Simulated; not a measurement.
# Bilayer T-MgBr2: surface electronic structure, part 2 of 2

Aim: the bands that angle-resolved photoemission would see on bilayer T-MgBr2, and the vacuum level.

DFT, PBEsol, plane-wave PAW, default files, scalar-relativistic.

So far, gap on the k-mesh (eV): step 2 (relaxation) 4.64.

## 3. Bands by layer (continued)

From the valence-band maximum. The planar mean, electrostatic potential by z:

```
z (Å)  planar mean, electrostatic potential (eV)
  0.0                                       7.34
  0.5                                       7.34
  1.0                                       7.34
  1.5                                       7.34
  2.0                                       7.34
  2.5                                       7.34
  3.0                                       7.34
  3.5                                       7.34
  4.0                                       7.34
  4.5                                       7.33
  5.0                                       7.33
  5.5                                       7.30
  6.0                                       7.13
  6.5                                       6.31
  7.0                                       1.84
  7.5                                      -6.19
  8.0                                      -6.02
  8.5                                     -0.864
  9.0                                      -4.60
  9.5                                      -3.39
 10.0                                      -1.85
 10.5                                      -7.01
 11.0                                      -4.58
 11.5                                       4.00
 12.0                                       6.50
 12.5                                       6.27
 13.0                                       2.42
 13.5                                      -5.91
 14.0                                      -6.33
 14.5                                     -0.939
 15.0                                      -4.42
 15.5                                      -3.62
 16.0                                      -1.40
 16.5                                      -6.81
 17.0                                      -4.96
 17.5                                       3.61
 18.0                                       6.61
 18.5                                       7.19
 19.0                                       7.31
 19.5                                       7.33
 20.0                                       7.33
 20.5                                       7.34
 21.0                                       7.34
 21.5                                       7.34
 22.0                                       7.34
 22.5                                       7.34
 23.0                                       7.34
 23.5                                       7.34
 24.0                                       7.34
```

The intensity has structure finer than the step of the table below, so its rows give means over 1 eV, whole bins alone (the curve runs from -15.6 to 1.42 eV). Peaks (eV: height): Br K-beta valence -1.1: 100.0; Br K-beta valence, E along x -1.1: 99.4; Br K-beta valence, E along y -1.1: 99.4; Br K-beta valence, E along z -0.9: 102; Br L3-N1 -13.1: 99.9.

Shapes are the site's partial DOS without matrix elements, which overweights lines from ligand s bands. Table of intensity by emission energy less the core level's binding energy, zero at the valence-band maximum; means over each step; values in % of the unpolarised maximum:

```
emission energy less the core level's binding energy (eV)  Br K-beta valence  Br K-beta valence, E along x  Br K-beta valence, E along y  Br K-beta valence, E along z  Br L3-N1  Mg L2,3
                                                      -15               1.42                          1.39                          1.39                          1.48      23.6     4.17
                                                      -14               1.71                          1.66                          1.66                          1.82      61.9     23.6
                                                      -13               2.02                          1.96                          1.96                          2.15      93.6     27.8
                                                      -12               2.33                          2.29                          2.29                          2.40      50.4     5.56
                                                      -11               2.75                          2.75                          2.75                          2.76      19.0     1.47
                                                      -10               3.40                          3.41                          3.41                          3.36      9.01    0.731
                                                       -9               4.36                          4.40                          4.40                          4.28      5.21    0.480
                                                       -8               5.84                          5.91                          5.91                          5.70      3.41    0.389
                                                       -7               8.28                          8.40                          8.40                          8.02      2.44    0.396
                                                       -6               12.7                          12.9                          12.9                          12.2      1.90    0.544
                                                       -5               21.5                          22.0                          22.0                          20.5      1.72     1.31
                                                       -4               39.5                          40.5                          40.5                          37.5      2.35     23.2
                                                       -3               65.3                          66.7                          66.7                          62.3      3.63     81.0
                                                       -2               87.5                          89.0                          89.0                          84.6      2.43     17.0
                                                       -1               98.3                          97.5                          97.5                          99.9      1.44     5.68
                                                        0               77.4                          74.7                          74.7                          82.9     0.918     1.45
```

Sums over each group's atoms; left-over states aren't shared out by site. Site centres, by row:

```
       group  element  shell  occupied states  centre of occupied part (eV)  centre up to the window's top (eV)
     layer 1       Br     4s            1.934                        -12.83                              -12.27
     layer 1       Br     4p            5.671                        -1.419                              -1.089
     layer 2       Mg     3s            0.599                        -6.552                               1.895
     layer 3       Br     4s            1.934                        -12.85                               -12.3
     layer 3       Br     4p            5.669                        -1.483                              -1.158
other layers       Br     4s            3.868                        -12.84                              -12.29
other layers       Br     4p            11.34                        -1.451                              -1.123
other layers       Mg     3s            0.599                        -6.552                               1.895
```

The spectra weight each projected shell by its atomic cross section (Dirac–Hartree–Slater) and angular factor, for linear light with the analyser at 54.7° from the polarisation. Broadening, on top of any smearing of the DOS itself: a Gaussian of 0.35 eV and a Lorentzian of 0.1 eV plus 0.05 times the binding energy (full widths), Fermi edge at 300 K. Each atom is damped by exp[−depth/(λ cos θ)], θ = 45° from the normal, λ from the universal curve. Curves are cut 10 eV under the photon energy, above any shell that the free atom's threshold puts out of reach, or at the lower edge of the window: 11.2 eV at 21.2 eV, 15.6 eV at 100 eV, 15.6 eV at 900 eV, 15.6 eV at 1486.7 eV and 15.6 eV at 8047.8 eV. A star in tables and legends marks shells that hold the states left over by the projection (1.2 % of the filled ones), a stand-in for orbitals that the files don't project on. Dipole terms alone, which is rough above 3 keV; no background, satellites or final-state effects.

How the area divides among the shells (%):

```
shell  21.2 eV  100 eV  900 eV  1486.7 eV  8047.8 eV
Br 4s      0.0    42.1    29.5       32.6       57.1
Br 4p     99.8    55.1    69.6       66.7       42.5
Mg 3s      0.1     2.5     0.8        0.7        0.5
```

Regions along c: top from 14.5 to 20.7 Å, middle from 9.9 to 14.4 Å.

States with weight above 0.08 nearest the zero at K of the zone, within the window kept, -3.5 to 7.6 eV (levels that the program groups as degenerate share a row):

```
E (eV)  weight, total  weight, top  weight, middle
 -3.10           1.00         0.26            0.48
 -2.94           1.00         0.33            0.34
 -2.65           2.00         0.48            1.02
 -2.37           2.00         0.72            0.56
 -1.94           1.00         0.31            0.38
 -1.72           1.00         0.25            0.49
 -0.90           2.00         0.67            0.66
 -0.48           2.00         0.55            0.89
  6.12           1.00         0.34            0.31
  6.67           1.00         0.38            0.24
```

States with weight above 0.08 nearest the zero at Γ of the zone, within the window kept, -3.5 to 7.6 eV (levels that the program groups as degenerate share a row):

```
E (eV)  weight, total  weight, top  weight, middle
 -3.27           1.00         0.29            0.40
 -2.75           1.00         0.39            0.23
 -0.91           1.00         0.34            0.32
 -0.42           2.00         0.41            1.18
 -0.34           2.00         0.58            0.83
 -0.09           1.00         0.28            0.42
 -0.06           2.00         0.70            0.60
  0.00           2.00         0.53            0.94
  4.64           1.00         0.30            0.38
  5.27           1.00         0.39            0.21
```

States with weight above 0.08 nearest the zero at M of the zone, within the window kept, -3.5 to 7.6 eV (levels that the program groups as degenerate share a row):

```
E (eV)  weight, total  weight, top  weight, middle
 -3.03           1.00         0.35            0.29
 -2.77           1.00         0.30            0.40
 -1.53           1.00         0.29            0.42
 -1.25           1.00         0.23            0.54
 -1.11           1.00         0.32            0.36
 -1.09           1.00         0.37            0.25
 -0.65           1.00         0.26            0.48
 -0.59           1.00         0.33            0.33
 -0.54           1.00         0.33            0.34
 -0.39           1.00         0.24            0.51
```

The largest force component on a free atom is 0.046 eV/Å, a little over the usual target of 0.03 eV/Å.

## 4. Field of 0.05 V/Å

A field of 0.05 V/Å is put across the sheets, as a gate would, with the atoms held; the dipole correction keeps the images out.

File input.yaml:

```yaml
crystal:
  lattice:
    - [3.8099999998, 0.0, 0.0]
    - [-1.9049999999, 3.2995567882, 0.0]
    - [0.0, 0.0, 24.39]
  atoms:
    - { symbol: Br, position: [0.3333333333, 0.6666666667, 0.6850466618] }
    - { symbol: Mg, position: [0.0, 0.0, 0.6235589675] }
    - { symbol: Br, position: [0.6666666667, 0.3333333333, 0.5623396993] }
    - { symbol: Br, position: [0.3333333333, 0.6666666667, 0.4376603007] }
    - { symbol: Mg, position: [0.0, 0.0, 0.3764410325] }
    - { symbol: Br, position: [0.6666666667, 0.3333333333, 0.3149533382] }
kpoints:
  mp_grid: { grid: [12, 12, 1] }
  band_path:
    path:
      - [0.3333333333333, 0.3333333333333, 0.0]
      - [0.0, 0.0, 0.0]
      - [0.5, 0.0, 0.0]
      - [0.3333333333333, 0.3333333333333, 0.0]
    npoints: 16
scf:
  occupations: { method: fermi_dirac, width: 0.02 }
  n_extra_bands: 10
hamiltonian:
  xc: pbesol
  pseudopotentials: { kind: paw }
output:
  forces: true
  write_potential: true
  volumetric_format: []
  fatbands: true
efield:
  axis: 3
  dipole_correction: true
  amplitude: 0.05
```

Run with:

```console
dft run input.yaml --threads 4 --pin off --max-ram 11264MiB --backend cpu --events-out ev --progress --plain --runs-dir out
```

The job ended after 24 s (4 threads of Arm Neoverse V1, shared host; peak memory 0.68 GiB; 94 s of CPU time).

Numbers from this step:

```
free energy                         : -14779.0035 eV
Fermi energy                        : 0.1302 eV
symmetry operations                 : 6
gap on the k-mesh                   : 4.614 eV
gap on the path                     : 4.614 eV
least direct gap on the path        : 4.614 eV
valence top on path                 : 0 eV
dipole of the cell along the normal : 0.03 e*A
```

The electronic bands at the labelled points (eV, zero at the valence-band maximum; v1 is the highest filled band, c1 the lowest empty one):

```
  point     v4     v3     v2     v1
      K  -0.94  -0.92  -0.51  -0.49
halfway  -0.71  -0.57  -0.41  -0.17
      Γ  -0.11  -0.11   0.00   0.00
halfway  -0.55  -0.33  -0.19  -0.16
      M  -0.69  -0.59  -0.58  -0.41
halfway  -0.91  -0.79  -0.56  -0.46
      K  -0.94  -0.92  -0.51  -0.49
```

The two runs compared:

```
              quantity  this run  base run  difference
gap on the k-mesh (eV)    4.6145    4.6436     -0.0292
```

## 5. Field of 0.1 V/Å

A field of 0.1 V/Å is put across the sheets, as a gate would, with the atoms held; the dipole correction keeps the images out.

input.yaml, as its differences from that of step 4:

```diff
@@ -35,2 +35,2 @@
   dipole_correction: true
-  amplitude: 0.05
+  amplitude: 0.1
```

Wall time 24 s (4 threads); peak memory 0.68 GiB; 93 s of CPU time.

Numbers from this step:

```
free energy                         : -14779.0057 eV
Fermi energy                        : 0.1405 eV
gap on the k-mesh                   : 4.560 eV
gap on the path                     : 4.560 eV
least direct gap on the path        : 4.560 eV
dipole of the cell along the normal : 0.06 e*A
```

Electronic bands along the path, in eV, zero at the valence-band maximum; v1 is the highest filled band, c1 the lowest empty one:

```
  point     v4     v3     v2     v1
      K  -1.00  -0.96  -0.55  -0.52
halfway  -0.75  -0.59  -0.46  -0.19
      Γ  -0.19  -0.15   0.00   0.00
halfway  -0.59  -0.41  -0.20  -0.19
      M  -0.76  -0.65  -0.60  -0.42
halfway  -0.96  -0.84  -0.59  -0.48
      K  -1.00  -0.96  -0.55  -0.52
```

The two runs compared:

```
              quantity  this run  base run  difference
gap on the k-mesh (eV)    4.5596    4.6436     -0.0840
```

The two runs differ clearly in the gap on the k-mesh: 4.56 eV against 4.64 eV.

## 6. Field of 0.2 V/Å

A field of 0.2 V/Å is put across the sheets, as a gate would, with the atoms held; the dipole correction keeps the images out.

input.yaml, as its differences from that of step 5:

```diff
@@ -35,2 +35,2 @@
   dipole_correction: true
-  amplitude: 0.1
+  amplitude: 0.2
```

It took 24 s on 4 threads; peak memory 0.68 GiB.

Numbers from this step:

| Property | Result |
| --- | --- |
| free energy | -14779.0148 eV |
| Fermi energy | 0.1627 eV |
| gap on the k-mesh | 4.418 eV |
| gap on the path | 4.418 eV |
| least direct gap on the path | 4.418 eV |
| dipole of the cell along the normal | 0.12 e*A |

Electronic bands along the path, in eV, zero at the valence-band maximum; v1 is the highest filled band, c1 the lowest empty one:

```
  point     v4     v3     v2     v1
      K  -1.16  -1.08  -0.62  -0.55
halfway  -0.84  -0.60  -0.56  -0.23
      Γ  -0.33  -0.22   0.00   0.00
halfway  -0.71  -0.57  -0.25  -0.21
      M  -0.91  -0.81  -0.61  -0.44
halfway  -1.08  -0.98  -0.65  -0.51
      K  -1.16  -1.08  -0.62  -0.55
```

The two runs compared:

```
              quantity  this run  base run  difference
gap on the k-mesh (eV)    4.4181    4.6436      -0.226
```

The two runs differ clearly in the gap on the k-mesh: 4.42 eV against 4.64 eV.

## 7. Field of 0.3 V/Å

A field of 0.3 V/Å is put across the sheets, as a gate would, with the atoms held; the dipole correction keeps the images out.

input.yaml, as its differences from that of step 6:

```diff
@@ -35,2 +35,2 @@
   dipole_correction: true
-  amplitude: 0.2
+  amplitude: 0.3
```

Run time: 24 s. Hardware: 4 threads; peak memory 0.67 GiB; 95 s of CPU time.

Numbers from this step:

| Property | Result |
| --- | --- |
| free energy | -14779.0298 eV |
| Fermi energy | 0.1764 eV |
| gap on the k-mesh | 4.246 eV |
| gap on the path | 4.246 eV |
| least direct gap on the path | 4.246 eV |
| dipole of the cell along the normal | 0.181 e*A |

Electronic bands along the path, in eV, zero at the valence-band maximum; v1 is the highest filled band, c1 the lowest empty one:

```
  point     v4     v3     v2     v1
      K  -1.33  -1.22  -0.67  -0.57
halfway  -0.95  -0.66  -0.61  -0.27
      Γ  -0.40  -0.28   0.00   0.00
halfway  -0.83  -0.72  -0.29  -0.22
      M  -1.03  -0.97  -0.63  -0.45
halfway  -1.20  -1.13  -0.69  -0.53
      K  -1.33  -1.22  -0.67  -0.57
```

The two runs compared:

```
              quantity  this run  base run  difference
gap on the k-mesh (eV)    4.2464    4.6436      -0.397
```

The two runs differ clearly in the gap on the k-mesh: 4.25 eV against 4.64 eV.

## 8. Field of 0.4 V/Å

A field of 0.4 V/Å is put across the sheets, as a gate would, with the atoms held; the dipole correction keeps the images out.

input.yaml, as its differences from that of step 7:

```diff
@@ -35,2 +35,2 @@
   dipole_correction: true
-  amplitude: 0.3
+  amplitude: 0.4
```

The job ended after 25 s (4 threads; peak memory 0.68 GiB).

This step gave:

```
free energy                         : -14779.0509 eV
Fermi energy                        : 0.1811 eV
gap on the k-mesh                   : 4.050 eV
gap on the path                     : 4.050 eV
least direct gap on the path        : 4.050 eV
dipole of the cell along the normal : 0.241 e*A
```

The electronic bands at the labelled points (eV, zero at the valence-band maximum; v1 is the highest filled band, c1 the lowest empty one):

```
  point     v4     v3     v2     v1
      K  -1.52  -1.37  -0.72  -0.58
halfway  -1.09  -0.74  -0.61  -0.29
      Γ  -0.44  -0.33   0.00   0.00
halfway  -0.94  -0.83  -0.33  -0.22
      M  -1.13  -1.11  -0.64  -0.46
halfway  -1.33  -1.26  -0.72  -0.55
      K  -1.52  -1.37  -0.72  -0.58
```

Side by side:

```
              quantity  this run  base run  difference
gap on the k-mesh (eV)    4.0504    4.6436      -0.593
```

The two runs differ clearly in the gap on the k-mesh: 4.05 eV against 4.64 eV.

## 9. Outcome

```
ionisation potential          : 7.34 eV
electron affinity (Kohn–Sham) : 2.69 eV
```

The valence top of bilayer T-MgBr2 lies 7.34 eV below the vacuum and the lowest empty level 2.69 eV. The gap on the path is nearly direct (the least direct gap, at Γ, is within 0.03 eV). At 21.2 eV the valence spectrum has its highest listed peaks within 10.8 eV at 0.5 eV (Br 4p) and 2.9 eV (Br 4p). At 1486.7 eV the valence spectrum has its highest listed peaks within 13 eV at 0.5 eV (Br 4p) and 2.9 eV (Br 4p). The shell named is the one with most of the intensity, cross sections included, not always the one with most states there. In the main run, from 1486.7 eV towards hard X-rays the Br 4s share grows by 25 points, as its cross section falls more slowly with photon energy than those of the shells it gains on. With a field of 0.4 V/Å along the normal, the gap moves from 4.64 to 4.05 eV. The in-plane lattice is the parent's, not this functional's own, and band edges are sensitive to such strain. The affinity uses the Kohn–Sham gap, which is too small, so the true affinity is lower and the true ionisation potential usually higher.

[Logs are printed without paths, hosts, clocks, repeated set-up lines and the standing remarks that a program may print on its own settings, such as how far it seeks lower states.]

[Hosts, paths, dates, database ids (printed as entryN), source tags and the programs' standing remarks are cut or masked in the printed files.]

[Maps of the electrostatic potential energy from the program leave out the sawtooth potential of an applied field or a dipole correction, so their vacuum need not be flat; work functions include it.]
